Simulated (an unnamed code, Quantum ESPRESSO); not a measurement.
# MoSe2 (model structure) sheet: optical absorption, part 4 of 4

A sheet has no bulk dielectric constant, so the results for MoSe2 (model structure) are given per area. The structure is a model built here, which may or may not match a known phase. The cell is first relaxed with the unnamed code.

Quantum ESPRESSO 7.5; DFT, PBE, plane waves with norm-conserving potentials (PseudoDojo), scalar-relativistic, independent-particle optical response without local fields and without the non-local commutator.

So far. Step 3 (Ground state): There is a gap, 1.69 eV on this mesh (points off the mesh can give less), so no carriers' term is needed.

**6. Dielectric function**

With the density converged, the vertical transitions are summed over the zone.

This step: DFT, PBE, plane waves with norm-conserving potentials (PseudoDojo), scalar-relativistic, independent-particle optical response without local fields and without the non-local commutator (Quantum ESPRESSO 7.5).

Contents of epsilon.in:

```
&inputpp
  prefix = 'x'
  outdir = './tmp'
  calculation = 'eps'
/
&energy_grid
  smeartype = 'gauss'
  intersmear = 0.4
  wmin = 0.0
  wmax = 15
  nw = 500
/
```

Run with:

```bash
> mpirun -n 4 epsilon.x -nk 4 -in epsilon.in
```

The program printed:

```text
[banner, memory and clock lines left out]

     Broadcasting variables...

     IMPORTANT: XC functional enforced from input :
     Exchange-correlation= PBE
                           (   1   4   3   4   0   0   0)
     Any further DFT definition will be discarded

     G-vector sticks info

     Fermi energy [eV] is:  0.58951
     The system is a dielectric...
     metallic system: redefining wmin =     0.000000

     Performing eps calculation...

     xx,yy,zz plasmon frequences [eV] are:    10.465219856   10.465219856   10.779108172
```

Numbers from this step:

- static polarisability along x: 8.277 Å
- strongest absorbance peak: 3.885 eV
- peak absorbance: 17.16 %

Some rows of epsi_x.dat:

```text
# energy grid [eV]     epsi_x  epsi_y  epsi_z
#
    0.120240481    0.033862660    0.033862660    0.004740523
    0.841683367    0.332445004    0.332445004    0.035870168
    1.563126253    2.394798064    2.394798064    0.083675947
    2.284569138    7.052874900    7.052874901    0.220637095
    3.006012024    7.026110653    7.026110653    0.999427339
    3.727454910    5.232386073    5.232386073    1.538688307
    4.448897796    4.153596124    4.153596124    5.123081646
    5.170340681    3.160673242    3.160673242    5.590719756
    5.891783567    2.768545715    2.768545715    2.612718894
    6.613226453    1.351110356    1.351110356    2.384400918
    7.334669339    0.931497731    0.931497731    2.748067262
    8.056112224    0.993417752    0.993417752    1.748660418
    8.777555110    1.056550384    1.056550383    2.278505009
    9.498997996    1.631497912    1.631497912    1.861119196
   10.220440882    1.497357523    1.497357523    1.903815135
   10.941883768    1.335476407    1.335476407    1.428906066
   11.663326653    0.956204522    0.956204522    1.186636532
   12.384769539    0.834678326    0.834678326    0.928283459
   13.106212425    0.696020294    0.696020294    0.803905367
   13.827655311    0.617719291    0.617719291    0.623271445
   14.549098196    0.544537332    0.544537332    0.488914462
```

Values under the direct gap are tails of Lorentzian lines. The absorbance of the free sheet, E ∥ x or y by photon energy; read off at these points:

photon energy (eV), absorbance of the free sheet, E ∥ x or y (%) and a bar:
```
     0.00        0.0 
     0.50        0.1 
     1.00        0.5 #
     1.50        3.0 #####
     2.00        7.4 #############
     2.43       15.3 ###########################
     2.50       15.2 ###########################
     3.00       16.7 #############################
     3.10       17.0 ##############################
     3.50       15.6 ###########################
     3.88       17.2 ##############################
     4.00       16.5 #############################
     4.50       14.9 ##########################
     5.00       13.6 ########################
     5.50       14.1 #########################
     6.00       12.3 #####################
     6.50        8.2 ##############
     7.00        7.7 #############
     7.50        5.7 ##########
     8.00        7.3 #############
     8.50        7.5 #############
     9.00        9.0 ################
     9.50       13.0 #######################
     9.80       14.1 #########################
    10.00       13.4 #######################
    10.50       13.1 #######################
    11.00       12.4 ######################
    11.50       10.7 ###################
    12.00       10.1 ##################
    12.50        9.1 ################
    13.00        8.4 ###############
    13.50        7.8 ##############
    14.00        7.5 #############
    14.50        7.0 ############
    15.00        6.6 ############
```

Values under the direct gap are tails of Lorentzian lines. The Im polarisability per area, E ∥ x or y by photon energy; read off at these points:

| photon energy (eV) | Im polarisability per area, E ∥ x or y (Å) |
| --- | --- |
| 0.00 | 0 |
| 0.50 | 0.237 |
| 1.00 | 0.721 |
| 1.50 | 3.21 |
| 2.00 | 6.28 |
| 2.40 | 11.8 |
| 2.50 | 11.3 |
| 3.00 | 10.7 |
| 3.50 | 8.38 |
| 4.00 | 7.82 |
| 4.50 | 6.14 |
| 5.00 | 4.97 |
| 5.50 | 4.72 |
| 6.00 | 3.69 |
| 6.50 | 2.16 |
| 7.00 | 1.87 |
| 7.50 | 1.28 |
| 8.00 | 1.55 |
| 8.50 | 1.50 |
| 9.00 | 1.72 |
| 9.50 | 2.48 |
| 9.77 | 2.65 |
| 10.00 | 2.45 |
| 10.50 | 2.26 |
| 11.00 | 2.03 |
| 11.50 | 1.64 |
| 12.00 | 1.47 |
| 12.50 | 1.26 |
| 13.00 | 1.11 |
| 13.50 | 0.983 |
| 14.00 | 0.917 |
| 14.50 | 0.824 |
| 15.00 | 0.740 |

The Re polarisability per area, E ∥ x or y by photon energy:

| photon energy (eV) | Re polarisability per area, E ∥ x or y (Å) |
| --- | --- |
| 0.0 | 8.28 |
| 0.5 | 8.55 |
| 1.0 | 9.55 |
| 1.5 | 11.2 |
| 2.0 | 11.5 |
| 2.5 | 5.82 |
| 3.0 | 3.94 |
| 3.5 | 0.240 |
| 4.0 | -0.813 |
| 4.5 | -1.23 |
| 5.0 | -1.45 |
| 5.5 | -1.46 |
| 6.0 | -2.75 |
| 6.5 | -2.07 |
| 7.0 | -1.50 |
| 7.5 | -0.947 |
| 8.0 | -0.596 |
| 8.5 | -0.166 |
| 9.0 | 0.155 |
| 9.5 | -0.0471 |
| 10.0 | -0.740 |
| 10.5 | -0.840 |
| 11.0 | -1.10 |
| 11.5 | -1.50 |
| 12.0 | -1.23 |
| 12.5 | -1.17 |
| 13.0 | -1.28 |
| 13.5 | -1.13 |
| 14.0 | -1.13 |
| 14.5 | -1.07 |
| 15.0 | -1.13 |

The most distinct maxima of the absorbance of the free sheet, E ∥ x or y lie at 3.10, 3.88 and 9.80 eV, the highest at 3.88 eV. 

**7. Summary of results**

| Property | Result |
| --- | --- |
| static polarisability along x | 8.28 Å |
| strongest absorbance peak | 3.89 eV |
| peak absorbance | 17.2 % |

**Reading.** At this level (PBE, independent particles) the MoSe2 sheet has a static in-plane polarisability of 8.28 Å and absorbs 12.5 % of green light at normal incidence. In the base run the highest peak of the absorbance is 17.2 % of normally incident light, at 3.89 eV (E ∥ x, up to 15 eV). Excitons and phonon-assisted transitions are missing, and so are local fields; PBE gaps are as a rule too small, which pulls the onset down and the polarisability up. epsilon.x leaves out the commutator of the non-local potential, so its intensities are off, as a rule too high. The sum runs over mesh points, so small or evenly spaced maxima can still be ripples of the mesh. In the base run the cell is 19.1 Å high, and the in-plane polarisability is (ε − 1) times that height over 4π; a run in another cell uses its own height. The mesh misses the corner K of the hexagonal zone, so gaps read from it can be too wide where band edges lie there.

[Machine, clock, banner and «Message from routine» lines are left out of the logs.]

[Logs are printed without paths, hosts, clocks, repeated set-up lines and the standing remarks that a program may print on its own settings, such as how far it seeks lower states.]

[Hosts, paths, dates, database ids (printed as entryN), source tags and the programs' standing remarks are cut or masked in the printed files.]
